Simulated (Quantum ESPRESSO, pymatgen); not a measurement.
## Which functional reproduces the cell of SrTiO3?

The experiment: a structure determination of SrTiO3 (doi:10.1007/s002690000103, 2000; from the Crystallography Open Database) gives coordinates of symmetry Pm-3m and, in the standard setting, a = 3.9053 Å; the temperature isn't stated. Of 2 other database entries left by a screen for date, conditions and known doubts (one for each paper, copies merged, outliers from papers on other subjects dropped), 2 agree within 0.3 % on the edges; their volumes differ by -0.5 to 0.0 %. An edge of 3.905 Å at 300 K is reported in pmc:4588568. The database also has entries of this formula in I4/mcm, which weren't examined. The runs start from another database entry of the same phase, one of these (a = 3.8990 Å). The calculations give a static lattice, without the thermal and zero-point expansion that the measured cell holds, so a cell somewhat smaller than measured can be the better one. How near does each level of theory come, and at what cost?

Method: plane-wave DFT, scalar-relativistic, without spin-orbit coupling; levels PBE, LDA, vdW-DF-cx, rVV10, rev-vdW-DF2 and PBE-D3(BJ), program as each step says, in Quantum ESPRESSO 7.5.

### 1. Starting point

The structure is cubic, space group Pm-3m (No. 221). Conventional cell: a = 3.899 Å, b = 3.899 Å, c = 3.899 Å, α = 90.00°, β = 90.00°, γ = 90.00°. Nearest to Sr lie 12 O at 2.76 Å. Ti has 6 O at 1.95 Å nearest. Nearest to O lie 2 Ti at 1.95 Å and 4 Sr at 2.76 Å. Farther neighbours and most contacts between anions are not listed.

### 2. PBE, the base run (Quantum ESPRESSO, GBRV 1.5 ultrasoft)

The work starts with PBE at the base settings of this series. The cutoff is 544 eV.

pw.in

```
&control
  calculation = 'vc-relax'
  pseudo_dir = './'
  outdir = './tmp'
  disk_io = 'none'
  tstress = .true.
  tprnfor = .true.
  forc_conv_thr = 3.89e-04
  etot_conv_thr = 1.0e-4
  nstep = 60
/
&system
  ibrav = 0
  nat = 5
  ntyp = 3
  ecutwfc = 40
  ecutrho = 240
  occupations = 'smearing'
  smearing = 'fd'
  degauss = 0.00367
/
&electrons
  conv_thr = 2.5e-08
  mixing_beta = 0.4
  electron_maxstep = 120
/
&ions
/
&cell
  press_conv_thr = 0.15
/
ATOMIC_SPECIES
  Sr 87.620 sr_pbe_v1.uspp.F.UPF
  Ti 47.867 ti_pbe_v1.4.uspp.F.UPF
  O 15.999 o_pbe_v1.2.uspp.F.UPF
CELL_PARAMETERS angstrom
  3.89900000 0.00000000 0.00000000
  0.00000000 3.89900000 0.00000000
  0.00000000 0.00000000 3.89900000
ATOMIC_POSITIONS crystal
  Sr 0.50000000 0.50000000 0.50000000
  Ti 0.00000000 0.00000000 0.00000000
  O 0.50000000 0.00000000 0.00000000
  O 0.00000000 0.50000000 0.00000000
  O 0.00000000 0.00000000 0.50000000
K_POINTS automatic
  7 7 7 0 0 0
```

Command:

```sh
> OMP_NUM_THREADS=1 mpirun -n 4 pw.x -nk 4 -in pw.in > pw.x.log
```

What it wrote:

```text
Program PWSCF v.7.5 starts

     This program is part of the open-source Quantum ESPRESSO suite
     for quantum simulation of materials; please cite
         "P. Giannozzi et al., J. Phys.:Condens. Matter 21 395502 (2009);
         "P. Giannozzi et al., J. Phys.:Condens. Matter 29 465901 (2017);
         "P. Giannozzi et al., J. Chem. Phys. 152 154105 (2020);
          URL
     in publications or presentations arising from this work. More details at

     Parallel version (MPI & OpenMP), running on       4 processor cores
     Number of MPI processes:                 4
     Threads/MPI process:                     1

     MPI processes distributed on     1 nodes
     89818 MiB available memory on the printing compute node when the environment starts

     Current dimensions of program PWSCF are:
     Max number of different atomic species (ntypx) = 10
     Max number of k-points (npk) =  40000
     Max angular momentum in pseudopotentials (lmaxx) =  4
     Message from routine setup:
     using ibrav=0 with symmetry is DISCOURAGED, use correct ibrav instead

     K-points division:     npool     =       4
     Subspace diagonalization in iterative solution of the eigenvalue problem:
     a serial algorithm will be used

     G-vector sticks info
     --------------------
     sticks:   dense  smooth     PW     G-vecs:    dense   smooth      PW
     Sum        1041     681    213                25269    13613    2301

     Using Slab Decomposition

     bravais-lattice index     =            0
     lattice parameter (alat)  =       7.3680  a.u.
     unit-cell volume          =     399.9966 (a.u.)^3
     number of atoms/cell      =            5
     number of atomic types    =            3
     number of electrons       =        40.00
     number of Kohn-Sham states=           24
     kinetic-energy cutoff     =      40.0000  Ry
     charge density cutoff     =     240.0000  Ry
     scf convergence threshold =      2.5E-08
     mixing beta               =       0.4000
     number of iterations used =            8  plain     mixing
     energy convergence thresh.=      1.0E-04
     force convergence thresh. =      3.9E-04
     press convergence thresh. =      1.5E-01
     Exchange-correlation= SLA  PW   PBE  PBE
                           (   1   4   3   4   0   0   0)
     nstep                     =           60

     celldm(1)=   7.368042  celldm(2)=   0.000000  celldm(3)=   0.000000
     celldm(4)=   0.000000  celldm(5)=   0.000000  celldm(6)=   0.000000

     crystal axes: (cart. coord. in units of alat)
               a(1) = (   1.000000   0.000000   0.000000 )
               a(2) = (   0.000000   1.000000   0.000000 )
               a(3) = (   0.000000   0.000000   1.000000 )

     reciprocal axes: (cart. coord. in units 2 pi/alat)
               b(1) = (  1.000000  0.000000  0.000000 )
               b(2) = (  0.000000  1.000000  0.000000 )
               b(3) = (  0.000000  0.000000  1.000000 )

     PseudoPot. # 1 for Sr read from file:
     ./sr_pbe_v1.uspp.F.UPF
     Pseudo is Ultrasoft + core correction, Zval = 10.0
     Generated by new atomic code, or converted to UPF format
     Using radial grid of  883 points,  6 beta functions with:
                l(1) =   0
                l(2) =   0
                l(3) =   1
                l(4) =   1
                l(5) =   2
                l(6) =   2
     Q(r) pseudized with  6 coefficients,  rinner =    1.400   1.400   1.400
                                                       1.400   1.400

     PseudoPot. # 2 for Ti read from file:
     ./ti_pbe_v1.4.uspp.F.UPF
     Pseudo is Ultrasoft + core correction, Zval = 12.0
     Generated by new atomic code, or converted to UPF format
     Using radial grid of  851 points,  6 beta functions with:
                l(1) =   0
                l(2) =   0
                l(3) =   1
                l(4) =   1
[...]
Q(r) pseudized with  6 coefficients,  rinner =    1.000   1.000   1.000
                                                       1.000   1.000

     PseudoPot. # 3 for O  read from file:
     ./o_pbe_v1.2.uspp.F.UPF
     Pseudo is Ultrasoft + core correction, Zval =  6.0
     Generated by new atomic code, or converted to UPF format
     Using radial grid of  737 points,  5 beta functions with:
[...]
Q(r) pseudized with  8 coefficients,  rinner =    0.900   0.900   0.900
                                                       0.900   0.900

     atomic species   valence    mass     pseudopotential
     Sr               10.00    87.62000     Sr( 1.00)
     Ti               12.00    47.86700     Ti( 1.00)
     O                 6.00    15.99900     O ( 1.00)

     48 Sym. Ops., with inversion, found

   Cartesian axes

     site n.     atom                  positions (alat units)
         1        Sr     tau(   1) = (   0.5000000   0.5000000   0.5000000  )
         2        Ti     tau(   2) = (   0.0000000   0.0000000   0.0000000  )
         3        O      tau(   3) = (   0.5000000   0.0000000   0.0000000  )
         4        O      tau(   4) = (   0.0000000   0.5000000   0.0000000  )
         5        O      tau(   5) = (   0.0000000   0.0000000   0.5000000  )

[...]
Using radial grid of  883 points,  6 beta functions with:
[...]
Q(r) pseudized with  6 coefficients,  rinner =    1.400   1.400   1.400
                                                       1.400   1.400

     PseudoPot. # 2 for Ti read from file:
     ./ti_pbe_v1.4.uspp.F.UPF
     Pseudo is Ultrasoft + core correction, Zval = 12.0
     Generated by new atomic code, or converted to UPF format
     Using radial grid of  851 points,  6 beta functions with:
[...]
Q(r) pseudized with  6 coefficients,  rinner =    1.000   1.000   1.000
                                                       1.000   1.000

     PseudoPot. # 3 for O  read from file:
     ./o_pbe_v1.2.uspp.F.UPF
     Pseudo is Ultrasoft + core correction, Zval =  6.0
     Generated by new atomic code, or converted to UPF format
     Using radial grid of  737 points,  5 beta functions with:
                l(1) =   0
                l(2) =   0
                l(3) =   1
                l(4) =   1
                l(5) =   2
     Q(r) pseudized with  8 coefficients,  rinner =    0.900   0.900   0.900
                                                       0.900   0.900

     atomic species   valence    mass     pseudopotential
     Sr               10.00    87.62000     Sr( 1.00)
     Ti               12.00    47.86700     Ti( 1.00)
     O                 6.00    15.99900     O ( 1.00)

     48 Sym. Ops., with inversion, found

   Cartesian axes

     site n.     atom                  positions (alat units)
         1        Sr     tau(   1) = (   0.5049799   0.5049799   0.5049799  )
         2        Ti     tau(   2) = (   0.0000000   0.0000000   0.0000000  )
         3        O      tau(   3) = (   0.5049799   0.0000000   0.0000000  )
         4        O      tau(   4) = (   0.0000000   0.5049799   0.0000000  )
         5        O      tau(   5) = (   0.0000000   0.0000000   0.5049799  )

     number of k points=    20  Fermi-Dirac smearing, width (Ry)=  0.0037
     [... k-point list left out ...]

     Dense  grid:    25725 G-vectors     FFT dimensions: (  40,  40,  40)

     Smooth grid:    13997 G-vectors     FFT dimensions: (  30,  30,  30)

     Estimated max dynamical RAM per process >      50.37 MB

     Estimated total dynamical RAM >     182.63 MB

     Check: negative core charge=   -0.000007

     Initial potential from superposition of free atoms

     starting charge      38.9663, renormalised to      40.0000

[...]
Starting wfcs are   35 randomized atomic wfcs

[...]
per-process dynamical memory:    50.5 Mb

     Self-consistent Calculation

[...]
total energy              =    -287.01382414 Ry
[...]
iteration #  9     ecut=    40.00 Ry     beta= 0.40
     Davidson diagonalization with overlap
     ethr =  5.59E-09,  avg # of iterations =  3.9

[...]
total cpu time spent up to now is       16.7 secs

     total energy              =    -287.01382477 Ry
     estimated scf accuracy    <       0.00000074 Ry

     iteration # 10     ecut=    40.00 Ry     beta= 0.40
     Davidson diagonalization with overlap
     ethr =  1.85E-09,  avg # of iterations =  2.0

[...]
total cpu time spent up to now is       17.0 secs

     total energy              =    -287.01382478 Ry
     estimated scf accuracy    <       0.00000017 Ry

     iteration # 11     ecut=    40.00 Ry     beta= 0.40
     Davidson diagonalization with overlap
     ethr =  4.28E-10,  avg # of iterations =  3.1

     negative rho (up, down):  6.753E-02 0.000E+00

     total cpu time spent up to now is       17.4 secs

     total energy              =    -287.01382482 Ry
     estimated scf accuracy    <          6.6E-09 Ry

     iteration # 12     ecut=    40.00 Ry     beta= 0.40
     Davidson diagonalization with overlap
     ethr =  1.66E-11,  avg # of iterations =  3.5

     negative rho (up, down):  6.753E-02 0.000E+00

     total cpu time spent up to now is       17.8 secs

     total energy              =    -287.01382482 Ry
     estimated scf accuracy    <          2.7E-09 Ry

     iteration # 13     ecut=    40.00 Ry     beta= 0.40
     Davidson diagonalization with overlap
     ethr =  6.71E-12,  avg # of iterations =  1.8

     negative rho (up, down):  6.753E-02 0.000E+00

     total cpu time spent up to now is       18.2 secs

     End of self-consistent calculation
     [... eigenvalues left out ...]
     the Fermi energy is    10.6321 ev

!    total energy              =    -287.01382482 Ry
     estimated scf accuracy    <          2.3E-10 Ry
     smearing contrib. (-TS)   =      -0.00000000 Ry
     internal energy E=F+TS    =    -287.01382482 Ry

     The total energy is F=E-TS. E is the sum of the following terms:
     one-electron contribution =     -79.46152502 Ry
     hartree contribution      =      61.59723802 Ry
     xc contribution           =     -58.41461704 Ry
     ewald contribution        =    -210.73492078 Ry

     convergence has been achieved in  13 iterations

     negative rho (up, down):  6.753E-02 0.000E+00

     Forces acting on atoms (cartesian axes, Ry/au):

     atom    1 type  1   force =     0.00000000    0.00000000    0.00000000
     atom    2 type  2   force =     0.00000000    0.00000000    0.00000000
     atom    3 type  3   force =     0.00000000    0.00000000    0.00000000
     atom    4 type  3   force =     0.00000000    0.00000000    0.00000000
     atom    5 type  3   force =     0.00000000    0.00000000    0.00000000

     Total force =     0.000000     Total SCF correction =     0.000000

     Computing stress (Cartesian axis) and pressure

     negative rho (up, down):  6.753E-02 0.000E+00
          total   stress  (Ry/bohr**3)                   (kbar)     P=        0.41
   0.00000282   0.00000000   0.00000000            0.41        0.00        0.00
   0.00000000   0.00000282   0.00000000            0.00        0.41        0.00
   0.00000000   0.00000000   0.00000282            0.00        0.00        0.41

     Message from routine punch:
     Nothing written, as per user request (disk_io='none')

     [... timings left out ...]
=------------------------------------------------------------------------------=
   JOB DONE.
=------------------------------------------------------------------------------=
```

It took 19 s on 4 MPI ranks of Arm Neoverse V1, shared host; peak memory 0.35 GiB.

The steps of the relaxation:

```
step  energy less that of the first step (eV)  largest force (eV/Å)  volume (Å³)
   1                                   0.0000                0.0000        59.27
   2                                  -0.0294                0.0000        60.93
   3                                  -0.0296                0.0000        61.06
   4                                  -0.0308                0.0000        61.06
```

```
conventional cell, symmetrised  before  after  change
                         a (Å)   3.899  3.938  +1.0 %
                         b (Å)   3.899  3.938  +1.0 %
                         c (Å)   3.899  3.938  +1.0 %
              volume (Å³/atom)   11.85  12.21  +3.0 %
```

Final coordinates:

```cif
data_structure
_symmetry_space_group_name_H-M 'P 1'
_symmetry_Int_Tables_number 1
_cell_length_a 3.9378
_cell_length_b 3.9378
_cell_length_c 3.9378
_cell_angle_alpha 90.000
_cell_angle_beta 90.000
_cell_angle_gamma 90.000
_cell_volume 61.06
loop_
_atom_site_label
_atom_site_type_symbol
_atom_site_fract_x
_atom_site_fract_y
_atom_site_fract_z
_atom_site_occupancy
Sr1 Sr 0.50000 0.50000 0.50000 1
Ti2 Ti 0.00000 0.00000 0.00000 1
O3 O 0.50000 0.00000 0.00000 1
O4 O 0.00000 0.50000 0.00000 1
O5 O 0.00000 0.00000 0.50000 1
```

Quantum ESPRESSO ends a cell relaxation with one calculation on a basis chosen anew, whose energy isn't comparable with those of the walk. The program keeps the symmetry of the start, so no distortion to lower symmetry was tested.

Conventional cell: a = 3.9378 Å (+0.83 %); volume 12.212 Å³ an atom.

PBE: volume error +2.5 %.

### 3. LDA

The local density approximation comes next; it usually gives cells that are too small.

Edit pw.in of step 2 so:

```diff
@@ -32,5 +32,5 @@
 ATOMIC_SPECIES
-  Sr 87.620 sr_pbe_v1.uspp.F.UPF
-  Ti 47.867 ti_pbe_v1.4.uspp.F.UPF
-  O 15.999 o_pbe_v1.2.uspp.F.UPF
+  Sr 87.620 sr_lda_v1.uspp.F.UPF
+  Ti 47.867 ti_lda_v1.4.uspp.F.UPF
+  O 15.999 o_lda_v1.2.uspp.F.UPF
 CELL_PARAMETERS angstrom
```

What it wrote:

```text
[banner, memory and clock lines left out]
Program PWSCF v.7.5 starts

          URL

     Message from routine setup:
     using ibrav=0 with symmetry is DISCOURAGED, use correct ibrav instead

     G-vector sticks info

     bravais-lattice index     =            0
     lattice parameter (alat)  =       7.3680  a.u.
     unit-cell volume          =     399.9966 (a.u.)^3
     number of atoms/cell      =            5
[...]
Computing stress (Cartesian axis) and pressure

     negative rho (up, down):  6.446E-02 0.000E+00
          total   stress  (Ry/bohr**3)                   (kbar)     P=       -0.20
[...]
0.00000000  -0.00000137   0.00000000            0.00       -0.20        0.00
   0.00000000   0.00000000  -0.00000137            0.00        0.00       -0.20

     Message from routine punch:
     Nothing written, as per user request (disk_io='none')

     [... timings left out ...]
[key lines of the parts left out:]
!    total energy              =    -287.09056714 Ry
the Fermi energy is    11.1241 ev
convergence has been achieved in  13 iterations
```

Wall time 20 s (4 MPI ranks); peak memory 0.34 GiB.

Conventional cell: a = 3.8579 Å (-1.21 %); volume 11.484 Å³ an atom.

LDA: volume error -3.6 %, against +2.5 % for PBE; the edges move by 2.03 % at most.

### 4. vdW-DF-cx

vdW-DF-cx is a nonlocal functional that holds dispersion in the density itself; it runs on the PBE potentials.

Edit pw.in of step 3 so:

```diff
@@ -20,2 +20,3 @@
   degauss = 0.00367
+  input_dft = 'vdw-df-cx'
 /
@@ -32,5 +33,5 @@
 ATOMIC_SPECIES
-  Sr 87.620 sr_lda_v1.uspp.F.UPF
-  Ti 47.867 ti_lda_v1.4.uspp.F.UPF
-  O 15.999 o_lda_v1.2.uspp.F.UPF
+  Sr 87.620 sr_pbe_v1.uspp.F.UPF
+  Ti 47.867 ti_pbe_v1.4.uspp.F.UPF
+  O 15.999 o_pbe_v1.2.uspp.F.UPF
 CELL_PARAMETERS angstrom
```

What it wrote:

```text
[banner, memory and clock lines left out]
Program PWSCF v.7.5 starts

          URL

     IMPORTANT: XC functional enforced from input :
     Exchange-correlation= VDW-DF-CX
                           (   1   4  27   0   1   0   0)
     Any further DFT definition will be discarded
     Please, verify this is what you really want

     Message from routine setup:
     using ibrav=0 with symmetry is DISCOURAGED, use correct ibrav instead

[...]
0.00000000   0.00000000  -0.00000071            0.00        0.00       -0.10

     Message from routine punch:
     Nothing written, as per user request (disk_io='none')

     [... timings left out ...]
Note: The following floating-point exceptions are signalling: IEEE_UNDERFLOW_FLAG
Note: The following floating-point exceptions are signalling: IEEE_UNDERFLOW_FLAG
Note: The following floating-point exceptions are signalling: IEEE_UNDERFLOW_FLAG
Note: The following floating-point exceptions are signalling: IEEE_UNDERFLOW_FLAG
[key lines of the parts left out:]
!    total energy              =    -286.89899716 Ry
the Fermi energy is    10.9306 ev
convergence has been achieved in  13 iterations
```

Run time: 39 s. Hardware: 4 MPI ranks; peak memory 0.46 GiB.

Conventional cell: a = 3.9018 Å (-0.09 %); volume 11.880 Å³ an atom.

vdW-DF-cx: volume error -0.3 %, against +2.5 % for PBE; the edges move by 0.91 % at most.

### 5. PBE, fixed cell

Holding the starting cell shows how hard the functional pushes on it.

Edit pw.in of step 4 so:

```diff
@@ -1,3 +1,3 @@
 &control
-  calculation = 'vc-relax'
+  calculation = 'relax'
   pseudo_dir = './'
@@ -20,3 +20,2 @@
   degauss = 0.00367
-  input_dft = 'vdw-df-cx'
 /
@@ -28,5 +27,2 @@
 &ions
-/
-&cell
-  press_conv_thr = 0.15
 /
```

What it wrote:

```text
[banner, memory and clock lines left out]
Program PWSCF v.7.5 starts

          URL

     Message from routine setup:
     using ibrav=0 with symmetry is DISCOURAGED, use correct ibrav instead

     G-vector sticks info

     bravais-lattice index     =            0
     lattice parameter (alat)  =       7.3680  a.u.
     unit-cell volume          =     399.9966 (a.u.)^3
     number of atoms/cell      =            5
[...]
Begin final coordinates

ATOMIC_POSITIONS (crystal)
Sr               0.5000000000        0.5000000000        0.5000000000
Ti               0.0000000000        0.0000000000        0.0000000000
O                0.5000000000        0.0000000000        0.0000000000
O                0.0000000000        0.5000000000        0.0000000000
O                0.0000000000        0.0000000000        0.5000000000
End final coordinates

     Message from routine punch:
     Nothing written, as per user request (disk_io='none')

     [... timings left out ...]
[key lines of the parts left out:]
!    total energy              =    -287.01156030 Ry
the Fermi energy is    11.0708 ev
convergence has been achieved in  12 iterations
```

It took 6.8 s on 4 MPI ranks; peak memory 0.31 GiB; 27 s of CPU time.

Fixed cell: the pressure is +5.4 GPa, so this level wants a larger cell.

(Continued in part 2 of 2.)

[Logs are printed without paths, hosts, clocks, repeated set-up lines and the standing remarks that a program may print on its own settings, such as how far it seeks lower states.]

[Hosts, paths, dates, database ids (printed as entryN), source tags and the programs' standing remarks are cut or masked in the printed files.]

[Quantum ESPRESSO's closing line is left out.]
